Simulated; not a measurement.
# HgS (Cinnabar): the PBE gap against the k mesh of the density

Wanted: the cheapest k mesh of the density that holds the PBE gap of HgS (Cinnabar).

Main program and level: unnamed code; DFT, PBE, plane waves, PAW.

### 1. The structure

The structure is trigonal, space group P3_221 (No. 154). The conventional cell has a = 4.145 Å, b = 4.145 Å, c = 9.496 Å, α = 90.00°, β = 90.00°, γ = 120.00°. Nearest to Hg lie 2 S at 2.37 Å. Nearest to S lie 2 Hg at 2.37 Å. Farther neighbours and most contacts between anions are not listed.

The cell and positions come from the Crystallography Open Database and are kept as given unless a step says otherwise. Spin-orbit coupling is left out unless a step names it. The default PAW set here is soft_2. Its files were made with PBE.

### 2. k mesh of the density: 3×3×2

Contents of input.yaml:

```yaml
crystal:
  lattice:
    - [4.145, 0.0, 0.0]
    - [-2.0725, 3.5896752987, 0.0]
    - [0.0, 0.0, 9.496]
  atoms:
    - { symbol: Hg, position: [0.7198, 0.0, 0.6666666667] }
    - { symbol: Hg, position: [0.0, 0.7198, 0.3333333333] }
    - { symbol: Hg, position: [0.2802, 0.2802, 0.0] }
    - { symbol: S, position: [0.4889, 0.0, 0.1666666667] }
    - { symbol: S, position: [0.0, 0.4889, 0.8333333333] }
    - { symbol: S, position: [0.5111, 0.5111, 0.5] }
kpoints:
  mp_grid: { grid: [3, 3, 2] }
  band_path:
    path:
      - [0.0, 0.0, 0.0]
      - [0.5, 0.0, 0.0]
      - [0.33333333, 0.33333333, 0.0]
      - [0.0, 0.0, 0.5]
      - [0.5, 0.0, 0.5]
      - [0.33333333, 0.33333333, 0.5]
      - [0.0, 0.0, 0.3]
    npoints: 1
hamiltonian:
  xc: pbe
scf:
  occupations: { method: fixed }
  n_extra_bands: 6
output:
  eigenvalues: true
```

Started as:

```
> dft run input.yaml --threads 3 --pin off --max-ram 92160MiB --backend cuda --events-out ev --progress --plain --runs-dir out --devices 1 --max-vram 13GiB
```

Numbers of over 12 decimals in the logs are rounded to 6 here.

The program printed:

```text
scf.n_extra_bands = 6 over 39 filled bands (N_el = 78.0): the run solves 45 bands
GPUs: using 1 of 1 available (devices: 1).
Engine: dft, x86_64-unknown-linux-gnu
Pseudopotentials: kind: paw
Pseudopotential: Hg, paw, valence charge 20, recommended cutoff 420 eV (normal), Hg.paw
Pseudopotential: S, paw, valence charge 6, recommended cutoff 420 eV (normal), S.paw
Functional definition: PBE
  parameter kappa = 0.804
  parameter beta = 0.066725
  exchange = pbe_x(kappa = kappa, mu = beta*pi^2/3)
  correlation = pbe_c(beta = beta)
device memory: the entry about to start is reckoned to put 2.7 GiB on a device that reports 25.9 GiB free (of which the cap on the GPU budget leaves the run 13.0 GiB)
GPU FFT provider: cuFFT
GPU libraries: cuBLAS 13.8.2, cuFFT 12.4.0, cuSOLVER 12.3.4
Crystal: 6 atoms, lattice volume = 141.293 Å³
Basis set: ecut = 420 eV, 2683 PW (Γ)
Bands: 45, of which v1, the nominal top of the filled ones, is band 39 counted from 1 (38 counted from 0)
Symmetry: 6 space group operations
Space group: P3221 (ITA 154), of the structure as read, at distance tolerance 5.2e-5 Å
k-points: 6 of 18 (time reversal used)
Non-local potential: Hg, projectors of the file, l = 0: 3, l = 1: 2, l = 2: 2, l = 3: 1
Non-local potential: S, projectors of the file, l = 0: 2, l = 1: 2, l = 2: 2
PAW form: soft (Blöchl's): semilocal exchange-correlation on the pseudo side does not see the compensation charge
PAW one-centre angular grid: Hg, 590 points (default); XC on 64 Gauss nodes
PAW one-centre angular grid: S, 110 points (default); XC on 64 Gauss nodes
Initial density: superposition of atomic densities (neutral atoms: chi_scale 0, normalization atom), corrected by the library's trained network
Initial wavefunctions: pseudopotential atomic-orbital guess
GPU buffer pool allocated for 57600 grid points (all kernels)
GPU transforms: local potential and band sums: pruned to the plane-wave sphere, on 27×27×64
Functional: x = pbe(κ = 0.804, μ = 0.219515), c = pbe(β = 0.066725)
SCF iter   1: F=—  HF=-44147.156629 eV  |F-HF|=—  |Δ(HF+E_count)|=         —  Δρ=1.90e-3  dr2=5.38e-3  ethr=1.77e-3  ⟨swp⟩=5.2  Hψ=935  notcnv=0  defer=20
preconditioner: auto → Resta (q_TF=auto, 2.471 Å⁻¹)  ε∞=6.6  [insulator: Δε(μ)=1.446 eV  Ē_g=9.673 eV  n_scr=36 (ndim 8)  ℏωp=23.0 eV  f_vac=0.026  ε∞_Penn≈6.6]
SCF iter   2: F=—  HF=-44147.156490 eV  |F-HF|=—  |Δ(HF+E_count)|=   1.39e-4  Δρ=9.32e-4  dr2=1.10e-3  ethr=6.89e-6  ⟨swp⟩=2.2  Hψ=497  notcnv=0  defer=21
SCF iter   3: F=—  HF=-44147.157169 eV  |F-HF|=—  |Δ(HF+E_count)|=   6.79e-4  Δρ=2.11e-4  dr2=6.39e-5  ethr=1.41e-6  ⟨swp⟩=2.0  Hψ=433  notcnv=0  defer=21
SCF iter   4: F=—  HF=-44147.157916 eV  |F-HF|=—  |Δ(HF+E_count)|=   7.47e-4  Δρ=4.81e-5  dr2=3.48e-6  ethr=8.19e-8  ⟨swp⟩=2.0  Hψ=422  notcnv=0  defer=17
SCF iter   5: F=—  HF=-44147.157921 eV  |F-HF|=—  |Δ(HF+E_count)|=   4.59e-6  Δρ=1.78e-5  dr2=3.82e-7  ethr=4.46e-9  ⟨swp⟩=2.0  Hψ=415  notcnv=0  defer=17
SCF iter   6: F=-44147.157922 eV  HF=-44147.157922 eV  |F-HF|=3.31e-8  |Δ(HF+E_count)|=   5.62e-7  Δρ=4.55e-6  dr2=3.06e-8  ethr=1.28e-10  ⟨swp⟩=10.0  Hψ=947  notcnv=0
SCF 1 converged in 6 iterations: F = -44147.157922 eV  dr2 = 3.06e-8
[...]
device memory: the entry about to start is reckoned to put 2.0 GiB on a device that reports 25.9 GiB free (of which the cap on the GPU budget leaves the run 13.0 GiB)
NSCF: frozen V_eff on 7 k-points
SCF converged after 6 iterations
Free energy (F): -44147.157922 eV
Harris-Foulkes:  -44147.157922 eV  (|F-HF|=3.31e-8)
Internal energy: -44147.157922 eV  (E = F + TS)
E sigma→0 (E₀):  -44147.157922 eV
Fermi energy:    8.915425 eV
--- Per-component energies (eV) ---
  E_band       = -1423.099067
  E_kinetic    = 2131.642077
  E_local      = -9767.659146  (includes V_loc(G=0)·N_el)
  E_nonlocal   = 303.464976
  E_hartree    = 4147.913073
  E_xc         = -952.441354
  E_vxc        = -1048.945773  (∫ρ·V_xc dr)
  E_paw        = -31633.460405  (= ΣΔE_a)
  E_vpaw       = -1337.414597  (= ΣTr[D̂ρ^β])
  E_aug_tail   = 0.002792  (compensation charges beyond the density's cutoff)
  E_ewald      = -8376.619933
  E_smearing   = -0.000000  (= −TS)
  E_closure    = -0.000000  (closes the sum)
  Σ components = -44147.157922   (vs F -44147.157922, Δ=0.00e0)
--- Band table (eV; the first three rows and the last of 6) ---
  k-point 0: bands = [... 35 lower, 7.5353, 8.6000, 8.9154, 8.9154, 10.3531, 12.2954, 12.2954, 13.8370, ... 2 higher]
  k-point 1: bands = [... 35 lower, 7.6327, 8.8448, 8.9111, 8.9111, 11.2757, 11.2757, 11.9464, 13.7566, ... 2 higher]
  k-point 2: bands = [... 35 lower, 7.1514, 7.7033, 8.2944, 8.5105, 11.2552, 11.9701, 12.3934, 12.6341, ... 2 higher]
  k-point 5: bands = [... 35 lower, 6.9026, 6.9809, 6.9809, 8.3585, 11.6792, 12.3349, 12.3349, 13.8712, ... 2 higher]
```

The job ended after 4.8 s (1 × NVIDIA H100 80GB HBM3 (shared by 6 runs) with 3 threads of AMD EPYC 7R13 (Zen 3), shared host; peak memory 0.91 GiB).

The column dr2 measures how far the density is from self-consistency, as an energy; F and HF (Harris–Foulkes) agree once it is small.

Numbers from this step:

```yaml
gap: 1.404 eV
valence_top_at: k = (0.000, 0.000, 0.300)
conduction_bottom_at: Γ
least_direct_gap: 1.438 eV
```

The gap is indirect, with the least direct gap 0.03 eV higher.

### 3. k mesh of the density: 6×6×2

input.yaml, as its differences from that of step 2:

```diff
@@ -13,3 +13,3 @@
 kpoints:
-  mp_grid: { grid: [3, 3, 2] }
+  mp_grid: { grid: [6, 6, 2] }
   band_path:
@@ -31 +31,5 @@
   eigenvalues: true
+  write_density: true
+  write_potential: true
+  elf: true
+  volumetric_format: npy
```

The program printed:

```text
[...]
GPUs: using 1 of 1 available (devices: 1).
[...]
GPU FFT provider: cuFFT
GPU libraries: cuBLAS 13.8.2, cuFFT 12.4.0, cuSOLVER 12.3.4
Crystal: 6 atoms, lattice volume = 141.293 Å³
Basis set: ecut = 420 eV, 2683 PW (Γ)
Bands: 45, of which v1, the nominal top of the filled ones, is band 39 counted from 1 (38 counted from 0)
Symmetry: 6 space group operations
[...]
--- Band table (eV; the first three rows and the last of 14) ---
  k-point 0: bands = [... 35 lower, 7.5245, 8.5769, 8.8963, 8.8963, 10.3439, 12.2862, 12.2862, 13.8297, ... 2 higher]
  k-point 1: bands = [... 35 lower, 7.6170, 8.8240, 8.8924, 8.8924, 11.2644, 11.2644, 11.9394, 13.7470, ... 2 higher]
  k-point 2: bands = [... 35 lower, 7.8145, 8.1465, 8.5328, 8.7850, 10.8532, 12.4508, 12.7858, 13.1972, ... 2 higher]
  k-point 13: bands = [... 35 lower, 6.8923, 6.9642, 6.9642, 8.3446, 11.6700, 12.3247, 12.3247, 13.8640, ... 2 higher]
[key lines of the parts left out:]
SCF converged after 6 iterations
Free energy (F): -44147.268770 eV
Fermi energy:    8.896250 eV
```

Wall time 2.8 s (1 × NVIDIA H100 80GB HBM3 (shared by 6 runs) with 3 threads); peak memory 0.93 GiB.

This step gave:

```
gap                  : 1.413 eV
valence top at       : k = (0.000, 0.000, 0.300)
conduction bottom at : Γ
least direct gap     : 1.448 eV
```

The gap is 1.413 eV, +0.009 eV from the run before at this level.

### 4. k mesh of the density: 6×6×4 (the default)

input.yaml, the sections that differ from step 3:

```yaml
kpoints:
  mp_grid: { grid: [6, 6, 4] }
  band_path:
    path:
      - [[0.0, 0.0, 0.0], [0.5, 0.0, 0.0], [0.33333333, 0.33333333, 0.0], [0.0, 0.0, 0.0], [0.0, 0.0, 0.5], [0.5, 0.0, 0.5], [0.33333333, 0.33333333, 0.5], [0.0, 0.0, 0.5]]
      - [[0.5, 0.0, 0.5], [0.5, 0.0, 0.0]]
      - [[0.33333333, 0.33333333, 0.5], [0.33333333, 0.33333333, 0.0]]
    npoints: 10
scf:
  occupations: { method: fermi_dirac, width: 0.02 }
  n_extra_bands: 6
# crystal, hamiltonian, output: as in step 3
```

The program printed:

```text
[...]
GPUs: using 1 of 1 available (devices: 1).
[...]
GPU FFT provider: cuFFT
GPU libraries: cuBLAS 13.8.2, cuFFT 12.4.0, cuSOLVER 12.3.4
Crystal: 6 atoms, lattice volume = 141.293 Å³
Basis set: ecut = 420 eV, 2683 PW (Γ)
Bands: 45, of which v1, the nominal top of the filled ones, is band 39 counted from 1 (38 counted from 0)
Symmetry: 6 space group operations
[...]
--- Band table (eV; the first three rows and the last of 24) ---
  k-point 0: bands = [... 35 lower, 7.5240, 8.5759, 8.8955, 8.8955, 10.3435, 12.2858, 12.2858, 13.8294, ... 2 higher]
  k-point 1: bands = [... 35 lower, 7.6520, 8.7262, 8.8456, 8.9295, 10.6051, 11.9650, 12.0886, 13.7231, ... 2 higher]
  k-point 2: bands = [... 35 lower, 7.6164, 8.8232, 8.8916, 8.8916, 11.2639, 11.2639, 11.9392, 13.7466, ... 2 higher]
  k-point 23: bands = [... 35 lower, 6.8919, 6.9634, 6.9634, 8.3438, 11.6695, 12.3242, 12.3242, 13.8637, ... 2 higher]
[key lines of the parts left out:]
SCF converged after 6 iterations
Free energy (F): -44147.272421 eV
Fermi energy:    9.648524 eV
```

It took 9.9 s on 1 × NVIDIA H100 80GB HBM3 (shared by 6 runs) with 3 threads; peak memory 0.94 GiB; 11 s of CPU time.

This step gave:

```
gap                  : 1.414 eV
valence top at       : k = (0.000, 0.000, 0.300)
conduction bottom at : Γ
least direct gap     : 1.448 eV
```

The gap is 1.414 eV, as in the run before at this level.

### 5. k mesh of the density: 12×12×4

input.yaml, the sections that differ from step 4:

```yaml
kpoints:
  mp_grid: { grid: [12, 12, 4] }
  band_path:
    path:
      - [0.0, 0.0, 0.0]
      - [0.5, 0.0, 0.0]
      - [0.33333333, 0.33333333, 0.0]
      - [0.0, 0.0, 0.5]
      - [0.5, 0.0, 0.5]
      - [0.33333333, 0.33333333, 0.5]
      - [0.0, 0.0, 0.3]
    npoints: 1
scf:
  occupations: { method: fixed }
  n_extra_bands: 6
# crystal, hamiltonian, output: as in step 4
```

The program printed:

```text
[...]
GPUs: using 1 of 1 available (devices: 1).
[...]
GPU FFT provider: cuFFT
GPU libraries: cuBLAS 13.8.2, cuFFT 12.4.0, cuSOLVER 12.3.4
Crystal: 6 atoms, lattice volume = 141.293 Å³
Basis set: ecut = 420 eV, 2683 PW (Γ)
Bands: 45, of which v1, the nominal top of the filled ones, is band 39 counted from 1 (38 counted from 0)
Symmetry: 6 space group operations
[...]
--- Band table (eV; the first three rows and the last of 69) ---
  k-point 0: bands = [... 35 lower, 7.5240, 8.5757, 8.8954, 8.8954, 10.3435, 12.2858, 12.2858, 13.8293, ... 2 higher]
  k-point 1: bands = [... 35 lower, 7.6520, 8.7261, 8.8456, 8.9295, 10.6051, 11.9649, 12.0886, 13.7230, ... 2 higher]
  k-point 2: bands = [... 35 lower, 7.6164, 8.8231, 8.8915, 8.8915, 11.2638, 11.2638, 11.9392, 13.7465, ... 2 higher]
  k-point 68: bands = [... 35 lower, 6.8920, 6.9633, 6.9633, 8.3436, 11.6695, 12.3242, 12.3242, 13.8637, ... 2 higher]
[key lines of the parts left out:]
SCF converged after 6 iterations
Free energy (F): -44147.272396 eV
Fermi energy:    8.929459 eV
```

Wall time 11 s (1 × NVIDIA H100 80GB HBM3 (shared by 6 runs) with 3 threads); peak memory 1 GiB.

This step gave:

```yaml
gap: 1.414 eV
valence_top_at: k = (0.000, 0.000, 0.300)
conduction_bottom_at: Γ
least_direct_gap: 1.448 eV
```

The gap is 1.414 eV, as in the run before at this level.

### 6. The series

Differences are against the last row; a negative gap means that bands overlap, and a run with a band path holds that path's time. Times are wall times on 1 × NVIDIA H100 80GB HBM3 (shared by 6 runs) with 3 threads of AMD EPYC 7R13 (Zen 3), shared host, good to a factor of about two.

```
k mesh of the density  gap (eV)  direct gap (eV)  gap error (eV)  energy error (meV/atom)  irreducible k   time
                3×3×2     1.404            1.438          −0.010                    +19.1              6  4.8 s
                6×6×2     1.413            1.448         −0.0004                     +0.6             14  2.8 s
                6×6×4     1.414            1.448         −0.0001                     +0.0             24  9.9 s
              12×12×4     1.414            1.448          +0.000                     +0.0             69   11 s
```

### 7. Summary of results

```yaml
3x3x2: 1.404 eV
6x6x2: 1.413 eV
6x6x4: 1.414 eV
12x12x4: 1.414 eV
```

What this shows: The gap holds to 0.02 eV from 3×3×2 on, the cheapest setting tried. At 3×3×2 the gap is off by −0.010 eV and the energy by +19 meV/atom. The gap is read over the mesh and added points near the edges, so meshes differ mainly through the density and, for a hybrid, the exchange operator.

[Paths, hosts, dates, memory and timing lines, banners, echoed tables and standing remarks are left out of the program output.]

[Logs are printed without paths, hosts, clocks, repeated set-up lines and the standing remarks that a program may print on its own settings, such as how far it seeks lower states.]

[Runs of the session that timed out or met a known fault of the program may be left out.]

[Cells called generated may have been cut or substituted from an entry of the Crystallography Open Database or the Materials Project.]

[Hosts, paths, dates, database ids (printed as entryN), source tags and the programs' standing remarks are cut or masked in the printed files.]
